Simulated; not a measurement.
# Na_Zn (+1) in a 72-atom cell of ZnO (P6_3mc)

One charge state (+1) of a substitutional impurity in ZnO (P6_3mc), run in a cell of 72 host atoms with 1 Zn taken out and 1 Na put in.

Method: plane-wave PAW DFT, r2SCAN; relaxation and single points of a defect supercell at fixed charge in a uniform background.

## 1. The structure

The cell holds 72 atoms: 35 Zn, 36 O and 1 Na. Its edges and angles: a = 9.705 Å, b = 9.705 Å, c = 10.424 Å, α = 90.0°, β = 90.0°, γ = 120.0°. It derives from ZnO (space group P6_3mc). Nearest the centre at fractional (0.444, 0.556, 0.500): Na38 at 0.00 Å, O11 at 1.97 Å, O43 at 1.97 Å, O35 at 1.97 Å, O40 at 1.98 Å, Zn9 at 3.21 Å, Zn41 at 3.21 Å, Zn13 at 3.21 Å. The cell carries charge +1.

Screening for the image-charge correction: ε∞ = (5.30, 5.30, 5.34), ε0 = (10.07, 10.07, 10.93), from a response run on this crystal (DFPT, PBEsol) at that run's own cell.

The cell's shortest repeat is 9.7 Å.

## 2. Geometry, r2SCAN

Random displacements of about 0.05 Å break the site symmetry at the start, so that the relaxation can reach a distorted minimum if there is one. Forces are taken at one point at (¼, ¼, ¼). The cell holds 1 electron fewer than the neutral one, with a uniform background that keeps it neutral on the whole.

File qp1.relax/input.yaml:

```yaml
crystal:
  lattice:
    - [9.70468648, 0.0, 0.0]
    - [-4.85234324, 8.40450503, 0.0]
    - [0.0, 0.0, 10.424417]
  atoms:
    - { symbol: Zn, position: [0.22222222, 0.11111111, 0.25020876] }
    - { symbol: Zn, position: [0.11111111, 0.22222222, 0.00020876] }
    - { symbol: O, position: [0.22222222, 0.11111111, 0.43994624] }
    - { symbol: O, position: [0.11111111, 0.22222222, 0.18994624] }
    - { symbol: Zn, position: [0.22222222, 0.11111111, 0.75020876] }
    - { symbol: Zn, position: [0.11111111, 0.22222222, 0.50020876] }
    - { symbol: O, position: [0.22222222, 0.11111111, 0.93994624] }
    - { symbol: O, position: [0.11111111, 0.22222222, 0.68994624] }
    - { symbol: Zn, position: [0.22222222, 0.44444444, 0.25020876] }
    - { symbol: Zn, position: [0.11111111, 0.55555556, 0.00020876] }
    - { symbol: O, position: [0.22222222, 0.44444444, 0.43994624] }
    - { symbol: O, position: [0.11111111, 0.55555556, 0.18994624] }
    - { symbol: Zn, position: [0.22222222, 0.44444444, 0.75020876] }
    - { symbol: Zn, position: [0.11111111, 0.55555556, 0.50020876] }
    - { symbol: O, position: [0.22222222, 0.44444444, 0.93994624] }
    - { symbol: O, position: [0.11111111, 0.55555556, 0.68994624] }
    - { symbol: Zn, position: [0.22222222, 0.77777778, 0.25020876] }
    - { symbol: Zn, position: [0.11111111, 0.88888889, 0.00020876] }
    - { symbol: O, position: [0.22222222, 0.77777778, 0.43994624] }
    - { symbol: O, position: [0.11111111, 0.88888889, 0.18994624] }
    - { symbol: Zn, position: [0.22222222, 0.77777778, 0.75020876] }
    - { symbol: Zn, position: [0.11111111, 0.88888889, 0.50020876] }
    - { symbol: O, position: [0.22222222, 0.77777778, 0.93994624] }
    - { symbol: O, position: [0.11111111, 0.88888889, 0.68994624] }
    - { symbol: Zn, position: [0.55555556, 0.11111111, 0.25020876] }
    - { symbol: Zn, position: [0.44444444, 0.22222222, 0.00020876] }
    - { symbol: O, position: [0.55555556, 0.11111111, 0.43994624] }
    - { symbol: O, position: [0.44444444, 0.22222222, 0.18994624] }
    - { symbol: Zn, position: [0.55555556, 0.11111111, 0.75020876] }
    - { symbol: Zn, position: [0.44444444, 0.22222222, 0.50020876] }
    - { symbol: O, position: [0.55555556, 0.11111111, 0.93994624] }
    - { symbol: O, position: [0.44444444, 0.22222222, 0.68994624] }
    - { symbol: Zn, position: [0.55555556, 0.44444444, 0.25020876] }
    - { symbol: Zn, position: [0.44444444, 0.55555556, 0.00020876] }
    - { symbol: O, position: [0.55555556, 0.44444444, 0.43994624] }
    - { symbol: O, position: [0.44444444, 0.55555556, 0.18994624] }
    - { symbol: Zn, position: [0.55555556, 0.44444444, 0.75020876] }
    - { symbol: Na, position: [0.44444444, 0.55555556, 0.50020876] }
    - { symbol: O, position: [0.55555556, 0.44444444, 0.93994624] }
    - { symbol: O, position: [0.44444444, 0.55555556, 0.68994624] }
    - { symbol: Zn, position: [0.55555556, 0.77777778, 0.25020876] }
    - { symbol: Zn, position: [0.44444444, 0.88888889, 0.00020876] }
    - { symbol: O, position: [0.55555556, 0.77777778, 0.43994624] }
    - { symbol: O, position: [0.44444444, 0.88888889, 0.18994624] }
    - { symbol: Zn, position: [0.55555556, 0.77777778, 0.75020876] }
    - { symbol: Zn, position: [0.44444444, 0.88888889, 0.50020876] }
    - { symbol: O, position: [0.55555556, 0.77777778, 0.93994624] }
    - { symbol: O, position: [0.44444444, 0.88888889, 0.68994624] }
    - { symbol: Zn, position: [0.88888889, 0.11111111, 0.25020876] }
    - { symbol: Zn, position: [0.77777778, 0.22222222, 0.00020876] }
    - { symbol: O, position: [0.88888889, 0.11111111, 0.43994624] }
    - { symbol: O, position: [0.77777778, 0.22222222, 0.18994624] }
    - { symbol: Zn, position: [0.88888889, 0.11111111, 0.75020876] }
    - { symbol: Zn, position: [0.77777778, 0.22222222, 0.50020876] }
    - { symbol: O, position: [0.88888889, 0.11111111, 0.93994624] }
    - { symbol: O, position: [0.77777778, 0.22222222, 0.68994624] }
    - { symbol: Zn, position: [0.88888889, 0.44444444, 0.25020876] }
    - { symbol: Zn, position: [0.77777778, 0.55555556, 0.00020876] }
    - { symbol: O, position: [0.88888889, 0.44444444, 0.43994624] }
    - { symbol: O, position: [0.77777778, 0.55555556, 0.18994624] }
    - { symbol: Zn, position: [0.88888889, 0.44444444, 0.75020876] }
    - { symbol: Zn, position: [0.77777778, 0.55555556, 0.50020876] }
    - { symbol: O, position: [0.88888889, 0.44444444, 0.93994624] }
    - { symbol: O, position: [0.77777778, 0.55555556, 0.68994624] }
    - { symbol: Zn, position: [0.88888889, 0.77777778, 0.25020876] }
    - { symbol: Zn, position: [0.77777778, 0.88888889, 0.00020876] }
    - { symbol: O, position: [0.88888889, 0.77777778, 0.43994624] }
    - { symbol: O, position: [0.77777778, 0.88888889, 0.18994624] }
    - { symbol: Zn, position: [0.88888889, 0.77777778, 0.75020876] }
    - { symbol: Zn, position: [0.77777778, 0.88888889, 0.50020876] }
    - { symbol: O, position: [0.88888889, 0.77777778, 0.93994624] }
    - { symbol: O, position: [0.77777778, 0.88888889, 0.68994624] }
  host:
    repeats: [3, 3, 2]
    atoms:
      - { symbol: Zn, position: [0.66666667, 0.33333333, 0.50041752] }
      - { symbol: Zn, position: [0.33333333, 0.66666667, 0.00041752] }
      - { symbol: O, position: [0.66666667, 0.33333333, 0.87989248] }
      - { symbol: O, position: [0.33333333, 0.66666667, 0.37989248] }
total_charge: 1
basis:
  ecutwfc: 500
  xc_grid: 2
hamiltonian:
  xc: r2scan
  pseudopotentials: { kind: paw, paw: { folder: soft_1 } }
kpoints:
  mp_grid: { grid: [1, 1, 1], shift: [0.25, 0.25, 0.25] }
scf:
  occupations: { method: fixed }
  max_iter: 100
output:
  forces: true
  charged_corrections:
    epsilon: [5.3, 5.3, 5.34]
    static_epsilon: [10.07, 10.07, 10.93]
    defect_position: [0.444444, 0.555556, 0.500209]
relax:
  f_tol: 0.02
  max_steps: 80
  random_displacement: { amplitude: 0.05, seed: 7921 }
checkpoint:
  write: "../qp1.relax.run"
  compress: false
  write_wavefunctions: true
  write_every: 100000
```

Command:

```bash
$ dft run input.yaml --threads 8 --pin off --max-ram 15073MiB --backend cpu --events-out ev --progress --plain --runs-dir out
```

Numbers of over 12 decimals in the logs are rounded to 6 here.

Log:

```text
[... repeated set-up lines and file paths are left out, and long positions are rounded to six places ...]
Engine: dft, aarch64-unknown-linux-gnu
Pseudopotentials: kind: paw
Pseudopotential: Zn, paw, valence charge 12, recommended cutoff 500 eV (meta_gga), soft_1/Zn.paw
Pseudopotential: O, paw, valence charge 6, recommended cutoff 500 eV (meta_gga), soft_1/O.paw
Pseudopotential: Na, paw, valence charge 9, recommended cutoff 500 eV (meta_gga), soft_1/Na.paw
Functional definition: r2SCAN
  parameter k0 = 0.174
  parameter k1 = 0.065
  parameter a1 = 4.9479
  exchange = r2scan_x(k0 = k0, k1 = k1, a1 = a1)
  correlation = r2scan_c
Crystal: 72 atoms, lattice volume = 850.248 Å³
Basis set: ecut = 500 eV, 21561 PW (Γ), exchange–correlation on 144×144×160 points (8 copies of the dense FFT grid, shifted against one another)
Bands: 394, of which v1, the nominal top of the filled ones, is band 322 counted from 1 (321 counted from 0)
Symmetry: 1 space group operations
k-points: 1
Non-local potential: Zn, projectors of the file, l = 0: 2, l = 1: 2, l = 2: 3, l = 3: 1
Non-local potential: O, projectors of the file, l = 0: 2, l = 1: 2, l = 2: 1
Non-local potential: Na, projectors of the file, l = 0: 3, l = 1: 2, l = 2: 1
PAW form: soft (Blöchl's): semilocal exchange-correlation on the pseudo side does not see the compensation charge
PAW frozen core: Zn, regenerated for the run's functional (the file was generated under x = pbe(κ = 0.804, μ = 0.219515), c = pbe(β = 0.066725))
PAW frozen core: O, regenerated for the run's functional (the file was generated under x = pbe(κ = 0.804, μ = 0.219515), c = pbe(β = 0.066725))
PAW frozen core: Na, regenerated for the run's functional (the file was generated under x = pbe(κ = 0.804, μ = 0.219515), c = pbe(β = 0.066725))
PAW one-centre angular grid: Zn, 590 points (default); XC on 160 Gauss nodes
PAW one-centre angular grid: O, 302 points (default); XC on 160 Gauss nodes
PAW one-centre angular grid: Na, 302 points (default); XC on 317 of its mesh's 2451 points in the sphere
Initial density: superposition of atomic densities (chi_scale 0.1, normalization cell, long waves kept (reshape's long-wave potential 0.06 eV rms))
Initial wavefunctions: pseudopotential atomic-orbital guess
Functional: x = r2scan, c = r2scan; τ floored in thin density (d = 2e-4 eV/Å³)
SCF iter   1: F=—  HF=-138405.482817 eV  |F-HF|=—  |Δ(HF+E_count)|=         —  Δρ=1.31e-1  dr2=8.10e1  dr2_τ=1.57e0  ethr=3.10e-3  ⟨swp⟩=4.0  Hψ=1429  notcnv=0  defer=70
preconditioner: auto → Resta (q_TF=auto, 2.605 Å⁻¹)  ε∞=5.6  [insulator: Δε(μ)=0.056 eV  Ē_g=15.074 eV  n_scr=242 (ndim 8)  ℏωp=32.3 eV  f_vac=0.000  ε∞_Penn≈5.6]
SCF iter   2: F=—  HF=-138384.779627 eV  |F-HF|=—  |Δ(HF+E_count)|=    2.07e1  Δρ=3.30e-2  dr2=8.66e0  dr2_τ=4.94e-1  ethr=3.10e-3  ⟨swp⟩=3.0  Hψ=761  notcnv=0  defer=70
SCF iter   3: F=—  HF=-138383.586304 eV  |F-HF|=—  |Δ(HF+E_count)|=    1.19e0  Δρ=2.36e-2  dr2=4.91e0  dr2_τ=1.46e-1  ethr=1.34e-3  ⟨swp⟩=2.0  Hψ=753  notcnv=0  defer=70
SCF iter   4: F=—  HF=-138383.793377 eV  |F-HF|=—  |Δ(HF+E_count)|=   2.07e-1  Δρ=1.86e-2  dr2=3.82e0  dr2_τ=2.02e-1  ethr=7.62e-4  ⟨swp⟩=3.0  Hψ=653  notcnv=0  defer=70
SCF iter   5: F=—  HF=-138383.578120 eV  |F-HF|=—  |Δ(HF+E_count)|=   2.15e-1  Δρ=1.34e-2  dr2=1.49e0  dr2_τ=6.17e-2  ethr=5.94e-4  ⟨swp⟩=2.0  Hψ=718  notcnv=0  defer=70
SCF iter   6: F=—  HF=-138383.785914 eV  |F-HF|=—  |Δ(HF+E_count)|=   2.08e-1  Δρ=1.13e-2  dr2=1.19e0  dr2_τ=6.90e-2  ethr=2.32e-4  ⟨swp⟩=2.0  Hψ=617  notcnv=0  defer=70
SCF iter   7: F=—  HF=-138383.682643 eV  |F-HF|=—  |Δ(HF+E_count)|=   1.03e-1  Δρ=6.72e-3  dr2=4.13e-1  dr2_τ=1.65e-2  ethr=1.84e-4  ⟨swp⟩=2.0  Hψ=617  notcnv=0  defer=70
SCF iter   8: F=—  HF=-138383.653528 eV  |F-HF|=—  |Δ(HF+E_count)|=   2.91e-2  Δρ=4.64e-3  dr2=2.16e-1  dr2_τ=5.22e-3  ethr=6.42e-5  ⟨swp⟩=2.0  Hψ=432  notcnv=0  defer=70
SCF iter   9: F=—  HF=-138383.632675 eV  |F-HF|=—  |Δ(HF+E_count)|=   2.09e-2  Δρ=3.04e-3  dr2=8.77e-2  dr2_τ=2.02e-3  ethr=3.36e-5  ⟨swp⟩=2.0  Hψ=340  notcnv=0  defer=70
SCF iter  10: F=—  HF=-138383.629789 eV  |F-HF|=—  |Δ(HF+E_count)|=   2.89e-3  Δρ=4.77e-3  dr2=1.85e-1  dr2_τ=6.37e-3  ethr=1.36e-5  ⟨swp⟩=2.0  Hψ=616  notcnv=0  defer=70
SCF iter  11: F=—  HF=-138383.623837 eV  |F-HF|=—  |Δ(HF+E_count)|=   5.95e-3  Δρ=1.56e-3  dr2=2.24e-2  dr2_τ=1.37e-3  ethr=1.36e-5  ⟨swp⟩=2.0  Hψ=615  notcnv=0  defer=70
SCF iter  12: F=—  HF=-138383.622232 eV  |F-HF|=—  |Δ(HF+E_count)|=   1.61e-3  Δρ=4.95e-4  dr2=1.63e-3  dr2_τ=1.08e-4  ethr=3.47e-6  ⟨swp⟩=2.0  Hψ=331  notcnv=0  defer=70
SCF iter  13: F=—  HF=-138383.623068 eV  |F-HF|=—  |Δ(HF+E_count)|=   8.37e-4  Δρ=1.56e-3  dr2=2.19e-2  dr2_τ=6.46e-4  ethr=2.54e-7  ⟨swp⟩=2.0  Hψ=680  notcnv=0  defer=65
SCF iter  14: F=—  HF=-138383.623560 eV  |F-HF|=—  |Δ(HF+E_count)|=   4.92e-4  Δρ=1.55e-3  dr2=2.10e-2  dr2_τ=8.96e-4  ethr=2.54e-7  ⟨swp⟩=2.0  Hψ=651  notcnv=0  defer=65
SCF iter  15: F=—  HF=-138383.623015 eV  |F-HF|=—  |Δ(HF+E_count)|=   5.45e-4  Δρ=9.34e-4  dr2=8.42e-3  dr2_τ=1.04e-4  ethr=2.54e-7  ⟨swp⟩=2.0  Hψ=330  notcnv=0  defer=65
SCF iter  16: F=—  HF=-138383.622786 eV  |F-HF|=—  |Δ(HF+E_count)|=   2.29e-4  Δρ=3.98e-4  dr2=1.46e-3  dr2_τ=1.98e-5  ethr=2.54e-7  ⟨swp⟩=1.0  Hψ=329  notcnv=0  defer=65
SCF iter  17: F=—  HF=-138383.622730 eV  |F-HF|=—  |Δ(HF+E_count)|=   5.53e-5  Δρ=7.55e-5  dr2=3.21e-5  dr2_τ=2.46e-6  ethr=2.26e-7  ⟨swp⟩=1.0  Hψ=329  notcnv=0  defer=65
SCF iter  18: F=—  HF=-138383.622730 eV  |F-HF|=—  |Δ(HF+E_count)|=   1.75e-7  Δρ=5.55e-5  dr2=2.89e-5  dr2_τ=1.06e-6  ethr=4.98e-9  ⟨swp⟩=2.0  Hψ=612  notcnv=0  defer=65
SCF iter  19: F=—  HF=-138383.622731 eV  |F-HF|=—  |Δ(HF+E_count)|=   1.06e-6  Δρ=8.04e-5  dr2=5.72e-5  dr2_τ=2.57e-6  ethr=4.49e-9  ⟨swp⟩=2.0  Hψ=612  notcnv=0  defer=65
SCF iter  20: F=-138383.622726 eV  HF=-138383.622730 eV  |F-HF|=3.75e-6  |Δ(HF+E_count)|=   9.86e-7  Δρ=2.25e-5  dr2=4.48e-6  dr2_τ=8.19e-8  ethr=1.55e-9  ⟨swp⟩=2.0  Hψ=1048  notcnv=0
SCF 1 converged in 20 iterations: F = -138383.622726 eV  dr2 = 4.48e-6
  greatest PAW one-centre occupation: 1.002 electrons in one spin orbital (limit 2), on the Na atom at site 37 (counted from 0), in its partial waves of l = 0
relax step   1: F+E_penalty+E_count = -138383.62272639 eV  Δ(F+E_penalty+E_count) = +0.000e0 eV  max|allowed force component| = 3.627e0 eV/Å  Δτ_max = 0.0000 Å  (20 SCF iters, dr2 threshold 1.00e-5 eV, accepted)
[... the SCF cycles and remarks between the steps are left out from here to the last step ...]
relax step   2: F+E_penalty+E_count = -138384.87222653 eV  Δ(F+E_penalty+E_count) = -1.250e0 eV  max|allowed force component| = 2.151e0 eV/Å  Δτ_max = 0.0836 Å  (8 SCF iters, dr2 threshold 1.00e-4 eV, accepted)
relax step   3: F+E_penalty+E_count = -138385.79367467 eV  Δ(F+E_penalty+E_count) = -9.214e-1 eV  max|allowed force component| = 1.511e-1 eV/Å  Δτ_max = 0.1520 Å  (9 SCF iters, dr2 threshold 1.00e-4 eV, accepted)
relax step   4: F+E_penalty+E_count = -138385.80522023 eV  Δ(F+E_penalty+E_count) = -1.155e-2 eV  max|allowed force component| = 3.466e-2 eV/Å  Δτ_max = 0.0228 Å  (9 SCF iters, dr2 threshold 1.43e-6 eV, accepted)
SCF iter   1: F=—  HF=-138385.804303 eV  |F-HF|=—  |Δ(HF+E_count)|=         —  Δρ=5.70e-4  dr2=1.96e-3  dr2_τ=7.96e-3  ethr=2.46e-6  ⟨swp⟩=5.0  Hψ=892  notcnv=0  defer=70
SCF iter   2: F=—  HF=-138385.805597 eV  |F-HF|=—  |Δ(HF+E_count)|=   1.29e-3  Δρ=4.48e-4  dr2=1.81e-3  dr2_τ=9.78e-5  ethr=3.04e-7  ⟨swp⟩=2.0  Hψ=754  notcnv=0  defer=70
SCF iter   3: F=—  HF=-138385.805512 eV  |F-HF|=—  |Δ(HF+E_count)|=   8.53e-5  Δρ=2.91e-4  dr2=8.08e-4  dr2_τ=3.88e-5  ethr=2.80e-7  ⟨swp⟩=2.0  Hψ=615  notcnv=0  defer=65
SCF iter   4: F=—  HF=-138385.805483 eV  |F-HF|=—  |Δ(HF+E_count)|=   2.87e-5  Δρ=1.20e-4  dr2=1.09e-4  dr2_τ=3.61e-6  ethr=1.26e-7  ⟨swp⟩=1.0  Hψ=329  notcnv=0  defer=65
SCF iter   5: F=—  HF=-138385.805487 eV  |F-HF|=—  |Δ(HF+E_count)|=   3.96e-6  Δρ=3.70e-5  dr2=9.88e-6  dr2_τ=6.18e-7  ethr=1.69e-8  ⟨swp⟩=2.0  Hψ=609  notcnv=0  defer=65
SCF iter   6: F=—  HF=-138385.806187 eV  |F-HF|=—  |Δ(HF+E_count)|=   6.99e-4  Δρ=1.57e-5  dr2=2.25e-6  dr2_τ=1.68e-7  ethr=1.53e-9  ⟨swp⟩=2.0  Hψ=650  notcnv=0  defer=65
SCF iter   7: F=—  HF=-138385.806187 eV  |F-HF|=—  |Δ(HF+E_count)|=   1.22e-7  Δρ=7.74e-6  dr2=5.16e-7  dr2_τ=2.97e-8  ethr=3.50e-10  ⟨swp⟩=2.0  Hψ=614  notcnv=0  defer=65
SCF iter   8: F=—  HF=-138385.806187 eV  |F-HF|=—  |Δ(HF+E_count)|=   9.44e-8  Δρ=5.42e-6  dr2=3.11e-7  dr2_τ=1.65e-8  ethr=8.01e-11  ⟨swp⟩=2.0  Hψ=651  notcnv=0  defer=65
SCF iter   9: F=-138385.806187 eV  HF=-138385.806187 eV  |F-HF|=6.52e-9  |Δ(HF+E_count)|=   2.50e-8  Δρ=1.47e-6  dr2=2.10e-8  dr2_τ=1.02e-9  ethr=1.55e-11  ⟨swp⟩=2.0  Hψ=1259  notcnv=0
SCF 5 converged in 9 iterations: F = -138385.806187 eV  dr2 = 2.10e-8
relax step   5: F+E_penalty+E_count = -138385.80618694 eV  Δ(F+E_penalty+E_count) = -9.667e-4 eV  max|allowed force component| = 1.556e-2 eV/Å  Δτ_max = 0.0079 Å  (9 SCF iters, accepted)
NSCF: frozen V_eff on 1 k-points
the band table was solved once a step of the walk had ended and its energy, with any forces and stress, was formed, with the checks that follow a solve (1533 applications of the Hamiltonian). They found nothing against the state; [...]
iter 1 solved again at ethr=3.31e-12 eV; its pass at ethr=3.10e-3 eV (dr2=2.13e-8 eV) is discarded
SCF iter   1: F=—  HF=-138385.806187 eV  |F-HF|=—  |Δ(HF+E_count)|=         —  Δρ=1.47e-6  dr2=2.10e-8  dr2_τ=1.02e-9  ethr=3.31e-12  ⟨swp⟩=3.0  Hψ=1456  notcnv=0
SCF iter   2: F=-138385.806187 eV  HF=-138385.806187 eV  |F-HF|=5.56e-9  |Δ(HF+E_count)|=   2.65e-9  Δρ=1.04e-6  dr2=1.18e-8  dr2_τ=5.33e-10  ethr=3.26e-12  ⟨swp⟩=3.0  Hψ=914  notcnv=0
SCF 6 converged in 2 iterations: F = -138385.806187 eV  dr2 = 1.18e-8
NSCF: frozen V_eff on 1 k-points
the band table was solved once a step of the walk had ended and its energy, with any forces and stress, was formed, with the checks that follow a solve (1122 applications of the Hamiltonian). They found nothing against the state; [...]
SCF converged after 2 iterations
Free energy (F): -138385.806187 eV
Harris-Foulkes:  -138385.806187 eV  (|F-HF|=5.56e-9)
Internal energy: -138385.806187 eV  (E = F + TS)
E sigma→0 (E₀):  -138385.806187 eV
Fermi energy:    6.519850 eV
--- Per-component energies (eV) ---
  E_band       = 556.529478
  E_kinetic    = 11290.500288
  E_local      = -79694.762839  (includes V_loc(G=0)·N_el)
  E_nonlocal   = 31235.328233
  E_hartree    = 29990.080054
  E_xc         = -5003.481674
  E_vxc        = -5478.659662  (∫ρ·V_xc dr)
  E_paw        = -73363.296691  (= ΣΔE_a)
  E_vpaw       = -17101.266701  (= ΣTr[D̂ρ^β])
  E_aug_tail   = 0.011631  (compensation charges beyond the density's cutoff)
  E_vtau       = 325.218398  (kinetic-family band-sum trace: ∫τ·v_τ [+ j·A + Jᵃ·Aᵃ] dr)
  E_ewald      = -52832.617451
  E_core_change = -7.567738  (= ΣΔE_core)
  E_smearing   = -0.000000  (= −TS)
  E_closure    = -0.000000  (closes the sum)
  E_deformation_potential = 14.121892  (in the stress; not in F)
  Σ components = -138385.806187   (vs F -138385.806187, Δ=0.00e0)
--- Forces (eV/Å), atoms counted from 1 ---
  atom   1  Zn    -0.00070672     0.00196951     0.00122359
  atom   2  Zn     0.00228121    -0.00185689     0.00243466
  [... 6 atoms left out ...]
  atom   9  Zn     0.00393484     0.00660430    -0.00418433
  [... 1 atom left out ...]
  atom  11  O      0.00342053    -0.00204664    -0.00076314
  [... 1 atom left out ...]
  atom  13  Zn    -0.00446392    -0.00627571     0.00040675
  [... 19 atoms left out ...]
  atom  33  Zn    -0.00583368     0.00667765    -0.00221188
  [... 1 atom left out ...]
  atom  35  O     -0.00350688     0.00325303     0.00113335
  [... 2 atoms left out ...]
  atom  38  Na    -0.00545979     0.00421747     0.01270263
  [... 1 atom left out ...]
  atom  40  O     -0.00088081     0.00135527    -0.00078675
  atom  41  Zn     0.00072146    -0.00475497    -0.00570654
  [... 1 atom left out ...]
  atom  43  O     -0.00009477    -0.00509507    -0.00274251
  [... 1 atom left out ...]
  atom  45  Zn     0.00301443     0.00036709     0.00084583
  [... 27 atoms left out ...]
  max |Σ_I F_I| component: 2.35e-2 eV/Å
--- Charged-cell corrections in eV (Makov–Payne, q = +1.000 e, ε = [10.070, 10.070, 10.930]) ---
  F (periodic)     = -138385.806187  (uncorrected; the corrections below are reported, never added to it)
  E_corr1          = +0.209311  (monopole, q²α_M/2ε̄L, of the cell on which ε is isotropic)
  F Makov-Payne    = -138385.596876  (F + E_corr1; no measured alignment; for a localised charge, not one spread in a band: unchecked)
  no potential alignment in this run, which stands beside a crystal: run the host's input off dft write-host-input, and read the two finished runs by dft place-levels (neither reads a slab, a wire or a sheet, whose cell leaves a vacuum)
--- Band table (eV) ---
  k-point 0: bands = ["-44.1292", "-14.6478", "-14.6466", "-14.6338", [... 386 left out ...] "17.5428", "17.6868", "17.7027", "17.8100"]
--- Relaxed structure (5 steps of the walk, 5 accepted, 0 SCFs on fresh bases) ---
  F+E_penalty+E_count = -138385.80618694 eV   max|allowed force component| = 1.556e-2 eV/Å
  atoms:
    - { symbol: Zn, position: [0.221596, 0.111495, 0.250498] }
    - { symbol: Zn, position: [0.109908, 0.220958, -0.000347] }
    [... 6 atoms left out ...]
    - { symbol: Zn, position: [0.220208, 0.443954, 0.248494] }
    [... 1 atom left out ...]
    - { symbol: O, position: [0.199499, 0.433869, 0.432292] }
    [... 1 atom left out ...]
    - { symbol: Zn, position: [0.222114, 0.444221, 0.751838] }
    [... 19 atoms left out ...]
    - { symbol: Zn, position: [0.555705, 0.443418, 0.248593] }
    [... 1 atom left out ...]
    - { symbol: O, position: [0.567256, 0.431978, 0.432505] }
    [... 2 atoms left out ...]
    - { symbol: Na, position: [0.444602, 0.555208, 0.499452] }
    [... 1 atom left out ...]
    - { symbol: O, position: [0.444459, 0.555421, 0.710395] }
    - { symbol: Zn, position: [0.555499, 0.779178, 0.248534] }
    [... 1 atom left out ...]
    - { symbol: O, position: [0.565921, 0.800513, 0.432419] }
    [... 1 atom left out ...]
    - { symbol: Zn, position: [0.555412, 0.777592, 0.751794] }
    [... 27 atoms left out ...]
```

Run time: 2.4 min. Hardware: 8 threads of Arm Neoverse V1, shared host; peak memory 2.9 GiB.

[end of part 1 of 2]

[Logs are printed without paths, hosts, clocks, repeated set-up lines and the standing remarks that a program may print on its own settings, such as how far it seeks lower states.]

[Hosts, paths, dates, database ids (printed as entryN), source tags and the programs' standing remarks are cut or masked in the printed files.]

[A defect's name tells the site on which it was built; relaxed atoms can leave that site.]

[For some hosts the program warned that the k-mesh of the response run may be too coarse for force constants and the static dielectric constant; such warnings are not shown here.]
